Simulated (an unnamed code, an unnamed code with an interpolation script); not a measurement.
An input for the unnamed code (Al2HgS4 (I-4)):

```yaml
crystal:
  lattice:
    - [-2.744, 2.744, 5.13]
    - [2.744, -2.744, 5.13]
    - [2.744, 2.744, -5.13]
  atoms:
    - { symbol: Al, position: [0.5, 0.5, 0.0] }
    - { symbol: Al, position: [0.75, 0.25, 0.5] }
    - { symbol: Hg, position: [0.0, 0.0, 0.0] }
    - { symbol: S, position: [0.397, 0.417, 0.54] }
    - { symbol: S, position: [0.583, 0.123, 0.98] }
    - { symbol: S, position: [0.877, 0.857, 0.46] }
    - { symbol: S, position: [0.143, 0.603, 0.02] }
kpoints:
  mp_grid: { grid: [4, 4, 4] }
hamiltonian:
  xc: lda
  pseudopotentials: { kind: paw, paw: { folder: soft_1 }, xc_functional: pbe }
scf:
  occupations: { method: fixed }
  n_extra_bands: 82
output:
  wannier:
    kmesh: [4, 4, 4]
    projections:
      - { species: Al, l: s, shell: 3 }
      - { species: Al, l: p, shell: 3 }
      - { species: Hg, l: s, shell: 6 }
      - { species: Hg, l: d, shell: 5 }
      - { species: S, l: p, shell: 3 }
    minimise: true
    write_hr: true
    seedname: w
    conv_tol: 1.0e-06
    max_iter: 20000
    stability_check: false
    disentanglement:
      window: [-1.42, 15.23]
      frozen_window: [-1.42, 9.98]
      conv_tol: 1.0e-08
```

```sh
dft run input.yaml --threads 2 --pin off --max-ram 92160MiB --backend cuda --events-out ev --progress --plain --runs-dir out --devices 1 --max-vram 13GiB
```

**Question.** Estimate wall time and host memory on 1 × NVIDIA H100 80GB HBM3 (shared by 6 runs) with 2 threads of AMD EPYC 7R13 (Zen 3), shared host.

It took 19 s; on shared hardware allow 9.5 s to 38 s. Peak host memory was 1.1 GiB.

[Paths, hosts, dates, memory and timing lines, banners, echoed tables and standing remarks are left out of the program output.]

[Logs are printed without paths, hosts, clocks, repeated set-up lines and the standing remarks that a program may print on its own settings, such as how far it seeks lower states.]

[Runs of the session that timed out or met a known fault of the program may be left out.]

[Hosts, paths, dates, database ids (printed as entryN), source tags and the programs' standing remarks are cut or masked in the printed files.]
